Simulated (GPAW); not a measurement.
# Nb on a Mo site in Si2Mo: the Nb L₃ absorption edge, part 2 of 3

What would an atomic-resolution core-loss or X-ray measurement see at and around this defect? System: Nb on a Mo site in Si2Mo.

GPAW 26.7.0; X-ray absorption from dipole matrix elements to empty bands, plane-wave PAW PBE.

So far. Step 3 (The field without a hole): The mesh shows no gap, so the system is treated as a metal and the core electron is put at the Fermi level (neutral cell).

The database entry behind the starting cell is an old determination (1927), so it need not match the best structure at ambient conditions.

### Step 5. Spectrum with XCH, Nb atom 1

The holes are 6.4 Å apart. In GPAW the data set carries the hole's charge, so charge=0 means a charged cell and charge=-1 a neutral one. The excited electron is kept in the cell, where it fills the lowest empty states and screens the hole. After the field has converged, empty bands are computed with the density fixed and the dipole matrix elements are summed.

The absorber has 8 Si at 2.62 Å, 2 Si at 2.64 Å and 4 Mo at 3.20 Å (14-fold; the defect atom itself).

Input file xas.py:

```python
import numpy as np
from ase import Atoms
from ase.parallel import parprint, paropen
from gpaw import GPAW, PW, FermiDirac, Mixer, MixerDif, setup_paths
from gpaw.test import gen
setup_paths.insert(0, '.')
gen('Nb', name='fch2p', xcname='PBE', corehole=(2, 1, 1), write_xml=True)
from gpaw.mpi import world
world.barrier()

atoms = Atoms('NbMo4Si10',
    cell=[[1.6, 4.8, -3.9305],
     [4.8, -1.6, -3.9305],
     [-1.6, -4.8, -3.9305]],
    scaled_positions=[[0.9989065, 0.0000485, 0.9986123],
     [0.19892, 0.3997723, 0.3988757],
     [0.5986419, 0.2006481, 0.1981345],
     [0.3988458, 0.7998891, 0.7987978],
     [0.7989763, 0.600092, 0.5985078],
     [0.3344371, 0.0007849, 0.3339351],
     [0.5306152, 0.4019548, 0.7325176],
     [0.933185, 0.2022623, 0.5306971],
     [0.7332494, 0.7976121, 0.135058],
     [0.1347035, 0.597972, 0.9328229],
     [0.6636164, 0.9998594, 0.6630839],
     [0.8623466, 0.4027733, 0.0640563],
     [0.2658216, 0.2005395, 0.8634886],
     [0.0644882, 0.7996805, 0.4661988],
     [0.4665723, 0.5981497, 0.2651273]],
    magmoms=[0.5, 0.0, 0.0, 0.0, 0.0, 0.0, 0.0, 0.0, 0.0, 0.0, 0.0, 0.0, 0.0, 0.0, 0.0],
    pbc=True)
atoms.calc = calc = GPAW(legacy_gpaw=True, mode=PW(400, force_complex_dtype=True), xc='PBE', setups={0: 'fch2p'},
    kpts={'size': (3, 3, 3), 'gamma': True}, occupations=FermiDirac(0.1),
    charge=-1, mixer=MixerDif(0.05, 8, 50), maxiter=150,
    convergence={'density': 0.0001, 'eigenstates': 1e-6}, txt='scf.txt')
energy = atoms.get_potential_energy() + calc.get_reference_energy()
ef = calc.get_fermi_level()
out = dict(energy=energy, fermi=ef, forces=atoms.get_forces().tolist(), magmoms=atoms.get_magnetic_moments().tolist())
parprint(f'all-electron energy {energy:.4f} eV, Fermi level {ef:.4f} eV')
ev = np.array([[calc.get_eigenvalues(k, s) for k in range(len(calc.get_ibz_k_points()))] for s in range(calc.get_number_of_spins())])
out['homo'], out['lumo'], out['counts'] = ev[ev < ef].max(), ev[ev > ef].min(), sorted(set((ev < ef).sum((0, 2)).tolist()))
out['filled'] = (ev[:, 0] < ef).sum(1).tolist()

from ase.units import Ha
from gpaw.xas import dipole_matrix_elements
nb = int(calc.get_number_of_electrons() / 2) + 121
top, nb = nb, nb + 8 + nb // 12
nscf = calc.fixed_density(kpts={'size': (4, 4, 4), 'gamma': True}, nbands=nb,
    convergence={'bands': top, 'eigenstates': 5e-3}, maxiter=60, txt='nscf.txt')
cell = atoms.cell.array
ops = [cell.T @ U.T @ np.linalg.inv(cell.T) for U in nscf.wfs.kd.symmetry.op_scc]
E = np.arange(-6, 28, 0.1)
fwhm = np.interp(E, [4, 25], [1.66, 3.5])
Y, X, zero, highest = 0, 0, 1e9, 1e9
for spin in range(nscf.get_number_of_spins()):
    wfs = nscf.wfs
    mine = wfs.bd.get_slice()  # this rank's bands
    A = dipole_matrix_elements(wfs.setups[0])
    eps = np.zeros((wfs.kd.nibzkpts, nb))
    d = np.zeros((3, A.shape[1], wfs.kd.nibzkpts, nb), complex)
    for kpt in wfs.kpt_u:
        if kpt.s == spin and 0 in kpt.P_ani:
            eps[kpt.k, mine] = kpt.eps_n * Ha
            d[:, :, kpt.k, mine] = (kpt.weight * wfs.nspins / 2) ** 0.5 * np.inner(A, kpt.P_ani[0])
    world.sum(eps)
    world.sum(d)
    T = np.einsum('amkn,bmkn->abkn', d, d.conj()).real
    T = sum(np.einsum('ai,ijkn,bj->abkn', R, T, R) for R in ops) / len(ops)
    empty = eps > ef
    zero, highest = min(zero, eps[empty].min()), min(highest, eps[:, top - 1].min())
    lines = [(eps, T, empty)] if spin == 0 else lines + [(eps, T, empty)]
for eps, T, empty in lines:
    f = np.einsum('aakn->akn', T).reshape(3, -1)
    x = eps.ravel() - zero
    w = np.interp(x, E, fwhm) / 2.35482
    g = np.exp(-0.5 * ((E[:, None] - x) / w) ** 2) / (w * (2 * np.pi) ** 0.5)
    Y = Y + (f * empty.ravel()) @ g.T
    X = X + (f * ~empty.ravel()) @ g.T
out.update(E=E.round(2).tolist(), xas=Y.tolist(), xes=X.tolist(), zero=zero, valid=highest - zero, nk=len(eps), nb=nb)
for i in range(0, len(E), 10):
    parprint(f'{E[i]:7.2f}', *(f'{v:10.3e}' for v in Y[:, i]))
import json
with paropen('out.json', 'w') as f:
    json.dump(out, f)
```

Launch:

```bash
OMP_NUM_THREADS=1 mpirun -n 4 gpaw python xas.py
```

Numbers of over 12 decimals in the logs are rounded to 6 here.

Output:

```text
Input parameters:
  charge: -1
  convergence: {density: 0.0001,
                eigenstates: 1e-06}
  kpts: {gamma: True,
         size: (3, 3, 3)}
  maxiter: 150
  mixer: {backend: pulay,
          beta: 0.05,
          method: difference,
          nmaxold: 8,
          weight: 50}
  mode: {ecut: 400.0,
         force_complex_dtype: True,
         name: pw}
  occupations: {fixmagmom: False,
                name: fermi-dirac,
                width: 0.1}
  setups: {0: fch2p}
  xc: PBE

Initialize ...

[... PAW data sets ...]

Reference energy: -620906.453479  # eV

Spin-polarized calculation.
Initial magnetic moment: 0.500000

[... convergence settings ...]
Symmetries present (total): 1
  [... symmetry matrices ...]

27 k-points: 3 x 3 x 3 Monkhorst-Pack grid
14 k-points in the irreducible part of the Brillouin zone
       k-points in crystal coordinates                weights
   0:     0.00000000    0.00000000    0.00000000          1/27
   1:     0.00000000    0.00000000    0.33333333          2/27
   2:     0.00000000    0.33333333   -0.33333333          2/27
   3:     0.00000000    0.33333333    0.00000000          2/27
   4:     0.00000000    0.33333333    0.33333333          2/27
   5:     0.33333333   -0.33333333   -0.33333333          2/27
   6:     0.33333333   -0.33333333    0.00000000          2/27
   7:     0.33333333   -0.33333333    0.33333333          2/27
   8:     0.33333333    0.00000000   -0.33333333          2/27
   9:     0.33333333    0.00000000    0.00000000          2/27
          ...
  13:     0.33333333    0.33333333    0.33333333          2/27

Wave functions: Plane wave expansion
  Cutoff energy: 400.000 eV
  Number of coefficients (min, max): 3640, 3705
  Pulay-stress correction: 0.000000 eV/Ang^3 (de/decut=0.000000)
  Using FFTW library
  Wavefunction extrapolation:
    Improved wavefunction reuse through dual PAW basis

Occupation numbers: Fermi-Dirac:
  width: 0.1000  # eV

Eigensolver
   Davidson(niter=2)

Densities:
  Coarse grid: 30*30*30 grid
  Fine grid: 60*60*60 grid
  Total Charge: 0.000000

Density mixing:
  Method: difference
  Backend: pulay
  Linear mixing parameter: 0.05
  old densities: 8
  Width of damping distribution: 1.1
  Damping of long wavelength oscillations: 50

[... Hamiltonian set-up ...]
Number of atoms: 15
Number of atomic orbitals: 105
Number of bands in calculation: 71
Number of valence electrons: 110
Bands to converge: occupied

... initialized

Initializing position-dependent things.

Density initialized from atomic densities
Creating initial wave functions:
  71 bands from LCAO basis set

          Si   Mo
                    Si
             Mo
               Si Si   Si

        Si   Si Si
          Nb      Mo
           Si
                Mo   Si

Atomic positions and initial magnetic moments

Positions:
   0 Nb     0.000704    0.001335   -7.851438    ( 0.0000,  0.0000,  0.5000)
   1 Mo     1.598978   -1.599423   -3.920941    ( 0.0000,  0.0000,  0.0000)
   2 Mo     1.603923    1.601399   -3.920377    ( 0.0000,  0.0000,  0.0000)
   3 Mo     3.199544   -3.199592   -7.851302    ( 0.0000,  0.0000,  0.0000)
   4 Mo     3.201191    0.002102   -7.851473    ( 0.0000,  0.0000,  0.0000)
   5 Si     0.004571    0.001154   -2.630122    ( 0.0000,  0.0000,  0.0000)
   6 Si     1.606339   -1.612259   -6.544627    ( 0.0000,  0.0000,  0.0000)
[...]
12 Si     0.006322   -3.189665   -5.226974    ( 0.0000,  0.0000,  0.0000)
  13 Si     3.195729   -3.207700   -5.229009    ( 0.0000,  0.0000,  0.0000)
  14 Si     3.193431    0.009896   -5.226973    ( 0.0000,  0.0000,  0.0000)

Unit cell:
           periodic     x           y           z      points  spacing
  1. axis:    yes    1.600000    4.800000   -3.930500    30     0.1764
  2. axis:    yes    4.800000   -1.600000   -3.930500    30     0.1687
[...]
Local magnetic moments:
   0 Nb ( 0.000000,  0.000000, -0.052379)
   1 Mo ( 0.000000,  0.000000,  0.004351)
   2 Mo ( 0.000000,  0.000000,  0.004346)
   3 Mo ( 0.000000,  0.000000,  0.004350)
   4 Mo ( 0.000000,  0.000000,  0.004365)
   5 Si ( 0.000000,  0.000000,  0.001224)
   6 Si ( 0.000000,  0.000000,  0.001512)
   7 Si ( 0.000000,  0.000000,  0.001514)
   8 Si ( 0.000000,  0.000000,  0.001515)
   9 Si ( 0.000000,  0.000000,  0.001518)
  10 Si ( 0.000000,  0.000000,  0.001231)
  11 Si ( 0.000000,  0.000000,  0.001511)
  12 Si ( 0.000000,  0.000000,  0.001515)
  13 Si ( 0.000000,  0.000000,  0.001519)
  14 Si ( 0.000000,  0.000000,  0.001520)

Energy contributions relative to reference atoms: (reference = -620906.453479)

Kinetic:        +26.709629
Potential:      -28.631051
External:        +0.000000
XC:            -125.180307
Entropy (-ST):   -0.033869
Local:           -1.202757
SIC:             +0.000000
--------------------------
Free energy:   -128.338355
Extrapolated:  -128.321421

Spin contamination: 0.050730 electrons
Showing only first 2 kpts
                      Up                     Down
 Kpt  Band  Eigenvalues  Occupancy  Eigenvalues  Occupancy
  0    53     10.88274    0.99998     10.88142    0.99998
  0    54     12.46631    0.00691     12.44297    0.00870
  0    55     13.19404    0.00000     13.16121    0.00001
  0    56     13.23236    0.00000     13.18994    0.00001

  1    53     11.43585    0.99521     11.41718    0.99602
  1    54     11.50149    0.99080     11.48485    0.99220
  1    55     12.62971    0.00136     12.62298    0.00145
  1    56     12.92649    0.00007     12.91711    0.00008

Fermi level: 11.96946

No gap
No difference between direct/indirect transitions

Forces in eV/Ang:
  0 Nb    0.00019   -0.01113   -0.00407
  1 Mo    0.08685    0.00185   -0.01636
  2 Mo   -0.05128    0.03919   -0.02168
  3 Mo    0.02246   -0.03268   -0.00737
  4 Mo   -0.04646   -0.01821   -0.01250
  5 Si   -0.02787   -0.00303    0.17074
  6 Si   -0.07696    0.19586   -0.13540
[...]
12 Si   -0.13135   -0.11086    0.13291
 13 Si    0.13104    0.10484    0.15755
 14 Si    0.09112   -0.17191    0.13229
Scalar-relativistic atomic PBE calculation for Nb (Niobium, Z=41)
Core hole in 2p state (2p occupation: 5.0)
750 radial gridpoints.
|------------------------------------------------|
|------------------------------------------------|
[... the atom generator's iteration count ...]

Energy contributions:
-------------------------
Kinetic:    +3840.056977
XC:          -114.553039
Potential:  -7455.807141
-------------------------
Total:      -3730.303203

state      eigenvalue         ekin         rmax
-----------------------------------------------
1s^2.0 :  -696.507632   877.501902        0.024
2s^2.0 :  -100.088839   179.764040        0.133
2p^5.0 :   -90.187999   173.294823        0.106
3s^2.0 :   -17.443767    47.987729        0.390
3p^6.0 :   -14.096129    44.636744        0.382
3d^10.0:    -8.589023    40.077579        0.323
4s^2.0 :    -2.666463    10.820463        1.002
4p^6.0 :    -1.753818     8.825454        1.079
4d^4.0 :    -0.478536     4.595531        1.344
5s^1.0 :    -0.395385     1.503497        2.765
5p^0.0 :    -0.244427     0.944006        3.411
-----------------------------------------------
(units: Bohr and Hartree)

Generating PAW setup
Kinetic energy of the core from tauc = 3816.242175903613
Cutoffs:
rc(s)=2.500
rc(p)=2.500
rc(d)=2.350
rc(vbar)=2.410
rc(comp)=2.400
rc(nct)=2.500

Kinetic energy of the core states: 3745.577706
Charge: 1.0
Core electrons: 27.0
Valence electrons: 13.0
Pseudo-core charge: 0.000258
Shape function alpha=1.736
Pseudo-electron charge 6.159086
state    eigenvalue         norm
--------------------------------
4s(2) :    -2.666463     0.376344
5s(1) :    -0.395385     0.988257
4p(6) :    -1.753818     0.307765
5p(0) :    -0.244427     0.971985
4d(4) :    -0.478536     0.642824
*d    :     0.521464
--------------------------------

Diagonalizing with gridspacing h=0.050

state   all-electron     PAW
-------------------------------
4s:      -2.666463    -2.666912
4p:      -1.753818    -1.754699
4d:      -0.478536    -0.479070
*f:                   -0.029626
-------------------------------
all-electron energy -621034.7749 eV, Fermi level 11.9695 eV
  -6.00  1.265e-22  1.263e-22  6.737e-23
  -5.00  8.724e-18  8.712e-18  4.740e-18
  -4.00  8.572e-14  8.561e-14  4.874e-14
  -3.00  1.271e-10  1.270e-10  7.901e-11
  -2.00  3.110e-08  3.106e-08  2.200e-08
  -1.00  1.417e-06  1.414e-06  1.129e-06
  -0.00  1.485e-05  1.482e-05  1.230e-05
[...]
25.00  1.210e-05  1.210e-05  1.051e-05
  26.00  1.173e-05  1.173e-05  1.054e-05
  27.00  1.170e-05  1.171e-05  1.115e-05
[key lines of the parts left out:]
Converged after 27 iterations.
Dipole moment: (-0.084421, -0.039457, -0.001933) |e|*Ang
```

It took 7.2 min on 4 MPI ranks of Arm Neoverse V1, shared host; peak memory 0.79 GiB.

The Nb L₃ spectrum, Nb atom 1, excited-electron core hole (neutral cell) (energy from the lowest empty level; intensity scaled to a mean of 1 over the first 20 eV):

| E (eV) | isotropic | ε ∥ x | ε ∥ z |
| --- | --- | --- | --- |
| -2.0 | 0.00 | 0.00 | 0.00 |
| -1.5 | 0.01 | 0.01 | 0.01 |
| -1.0 | 0.04 | 0.04 | 0.03 |
| -0.5 | 0.15 | 0.16 | 0.13 |
| 0.0 | 0.41 | 0.44 | 0.36 |
| 0.5 | 0.87 | 0.93 | 0.76 |
| 1.0 | 1.52 | 1.61 | 1.33 |
| 1.5 | 2.21 | 2.33 | 1.99 |
| 2.0 | 2.67 | 2.76 | 2.50 |
| 2.5 | 2.65 | 2.69 | 2.58 |
| 3.0 | 2.39 | 2.37 | 2.41 |
| 3.5 | 2.19 | 2.13 | 2.30 |
| 4.0 | 2.05 | 1.94 | 2.25 |
| 4.5 | 1.82 | 1.71 | 2.05 |
| 5.0 | 1.56 | 1.49 | 1.71 |
| 5.5 | 1.37 | 1.37 | 1.39 |
| 6.0 | 1.25 | 1.28 | 1.18 |
| 6.5 | 1.13 | 1.17 | 1.06 |
| 7.0 | 1.01 | 1.02 | 1.00 |
| 7.5 | 0.91 | 0.89 | 0.95 |
| 8.0 | 0.83 | 0.79 | 0.91 |
| 8.5 | 0.78 | 0.73 | 0.88 |
| 9.0 | 0.75 | 0.70 | 0.84 |
| 9.5 | 0.72 | 0.68 | 0.79 |
| 10.0 | 0.69 | 0.66 | 0.73 |
| 10.5 | 0.65 | 0.64 | 0.67 |
| 11.0 | 0.61 | 0.62 | 0.61 |
| 11.5 | 0.59 | 0.61 | 0.56 |
| 12.0 | 0.59 | 0.61 | 0.53 |
| 12.5 | 0.60 | 0.63 | 0.52 |
| 13.0 | 0.61 | 0.65 | 0.53 |
| 13.5 | 0.60 | 0.63 | 0.53 |
| 14.0 | 0.57 | 0.59 | 0.52 |
| 14.5 | 0.51 | 0.52 | 0.50 |
| 15.0 | 0.46 | 0.45 | 0.47 |
| 15.5 | 0.42 | 0.40 | 0.45 |
| 16.0 | 0.40 | 0.38 | 0.46 |
| 16.5 | 0.41 | 0.38 | 0.47 |
| 17.0 | 0.43 | 0.39 | 0.49 |
| 17.5 | 0.45 | 0.42 | 0.51 |
| 18.0 | 0.47 | 0.46 | 0.51 |
| 18.5 | 0.50 | 0.50 | 0.50 |
| 19.0 | 0.52 | 0.53 | 0.49 |
| 19.5 | 0.53 | 0.56 | 0.47 |
| 20.0 | 0.53 | 0.56 | 0.46 |
| 20.5 | 0.51 | 0.55 | 0.44 |
| 21.0 | 0.49 | 0.52 | 0.42 |
| 21.5 | 0.46 | 0.48 | 0.41 |
| 22.0 | 0.43 | 0.44 | 0.39 |
| 22.5 | 0.40 | 0.42 | 0.37 |
| 23.0 | 0.38 | 0.40 | 0.35 |
| 23.5 | 0.37 | 0.38 | 0.34 |
| 24.0 | 0.36 | 0.37 | 0.32 |
| 24.5 | 0.35 | 0.36 | 0.31 |
| 25.0 | 0.34 | 0.36 | 0.31 |
| 25.5 | 0.33 | 0.35 | 0.31 |
| 26.0 | 0.33 | 0.34 | 0.31 |
| 26.5 | 0.33 | 0.34 | 0.32 |
| 27.0 | 0.34 | 0.34 | 0.33 |

Main maxima below 26 eV (height): 2.2 eV (2.72) and 19.6 eV (0.53). At an L edge the dipole rule selects empty d (and weakly s) states on the absorber, and the strong line at the onset measures the empty part of its d band.

The energy difference (zero at 2387 eV) isn't read as a photon energy: for so heavy an absorber the terms left out (core spin–orbit splitting, the hole's spin, the functional's error) amount to tens of eV or more.

### Step 6. Reference energy of the cell

The absorbing element, whose data set is made anew, changes for the next run, so it gets a reference energy of its own.

Input file scf.py:

```python
import numpy as np
from ase import Atoms
from ase.parallel import parprint, paropen
from gpaw import GPAW, PW, FermiDirac, Mixer, MixerDif, setup_paths
from gpaw.test import gen
setup_paths.insert(0, '.')
gen('Si', name='nch1s', xcname='PBE', corehole=(1, 0, 0), write_xml=True)
from gpaw.mpi import world
world.barrier()

atoms = Atoms('NbMo4Si10',
    cell=[[1.6, 4.8, -3.9305],
     [4.8, -1.6, -3.9305],
     [-1.6, -4.8, -3.9305]],
    scaled_positions=[[0.9989065, 0.0000485, 0.9986123],
     [0.19892, 0.3997723, 0.3988757],
     [0.5986419, 0.2006481, 0.1981345],
     [0.3988458, 0.7998891, 0.7987978],
     [0.7989763, 0.600092, 0.5985078],
     [0.3344371, 0.0007849, 0.3339351],
     [0.5306152, 0.4019548, 0.7325176],
     [0.933185, 0.2022623, 0.5306971],
     [0.7332494, 0.7976121, 0.135058],
     [0.1347035, 0.597972, 0.9328229],
     [0.6636164, 0.9998594, 0.6630839],
     [0.8623466, 0.4027733, 0.0640563],
     [0.2658216, 0.2005395, 0.8634886],
     [0.0644882, 0.7996805, 0.4661988],
     [0.4665723, 0.5981497, 0.2651273]],
    magmoms=[0.5, 0.0, 0.0, 0.0, 0.0, 0.0, 0.0, 0.0, 0.0, 0.0, 0.0, 0.0, 0.0, 0.0, 0.0],
    pbc=True)
atoms.calc = calc = GPAW(legacy_gpaw=True, mode=PW(400, force_complex_dtype=True), xc='PBE', setups={8: 'nch1s'},
    kpts={'size': (3, 3, 3), 'gamma': True}, occupations=FermiDirac(0.1),
    charge=0, mixer=MixerDif(0.05, 8, 50), maxiter=150,
    convergence={'density': 0.0001, 'eigenstates': 1e-6}, txt='scf.txt')
energy = atoms.get_potential_energy() + calc.get_reference_energy()
ef = calc.get_fermi_level()
out = dict(energy=energy, fermi=ef, forces=atoms.get_forces().tolist(), magmoms=atoms.get_magnetic_moments().tolist())
parprint(f'all-electron energy {energy:.4f} eV, Fermi level {ef:.4f} eV')
ev = np.array([[calc.get_eigenvalues(k, s) for k in range(len(calc.get_ibz_k_points()))] for s in range(calc.get_number_of_spins())])
out['homo'], out['lumo'], out['counts'] = ev[ev < ef].max(), ev[ev > ef].min(), sorted(set((ev < ef).sum((0, 2)).tolist()))
out['filled'] = (ev[:, 0] < ef).sum(1).tolist()
import json
with paropen('out.json', 'w') as f:
    json.dump(out, f)
```

Launch:

```bash
OMP_NUM_THREADS=1 mpirun -n 4 gpaw python scf.py
```

Output:

```text
Input parameters:
  convergence: {density: 0.0001,
                eigenstates: 1e-06}
  kpts: {gamma: True,
         size: (3, 3, 3)}
  maxiter: 150
  mixer: {backend: pulay,
          beta: 0.05,
          method: difference,
          nmaxold: 8,
          weight: 50}
  mode: {ecut: 400.0,
         force_complex_dtype: True,
         name: pw}
  occupations: {fixmagmom: False,
                name: fermi-dirac,
[...]
3s(2) :    -0.397334     1.109262
*s    :     0.602666
3p(2) :    -0.149969     1.005769
*p    :     0.850031
*d    :     0.000000
--------------------------------

Diagonalizing with gridspacing h=0.050

state   all-electron     PAW
-------------------------------
3s:      -0.397334    -0.397486
3p:      -0.149969    -0.150100
*d:                    0.031888
*f:                    0.068154
-------------------------------
all-electron energy -623422.1085 eV, Fermi level 11.7798 eV
[key lines of the parts left out:]
Converged after 22 iterations.
Dipole moment: (-0.084570, -0.039795, -0.004101) |e|*Ang
Free energy:   -116.300199
Fermi level: 11.77980
```

Wall time 1.8 min (4 MPI ranks); peak memory 0.45 GiB.

Reference energy: -623422.108 eV with the cores included.

(Part 2 of 3 ends here.)

[Banner, clock and machine lines of the logs are left out without a mark of their own.]

[Logs are printed without paths, hosts, clocks, repeated set-up lines and the standing remarks that a program may print on its own settings, such as how far it seeks lower states.]

[Hosts, paths, dates, database ids (printed as entryN), source tags and the programs' standing remarks are cut or masked in the printed files.]

[Lists of maxima count a maximum above −3 eV only where it reaches 4 % of the highest in the window and stands out from its surroundings by 2 % of it (1.5 % where it reaches 55 %); shoulders and weaker maxima are passed over, and of the rest the first, up to two pre-edge ones and the few strongest are named.]
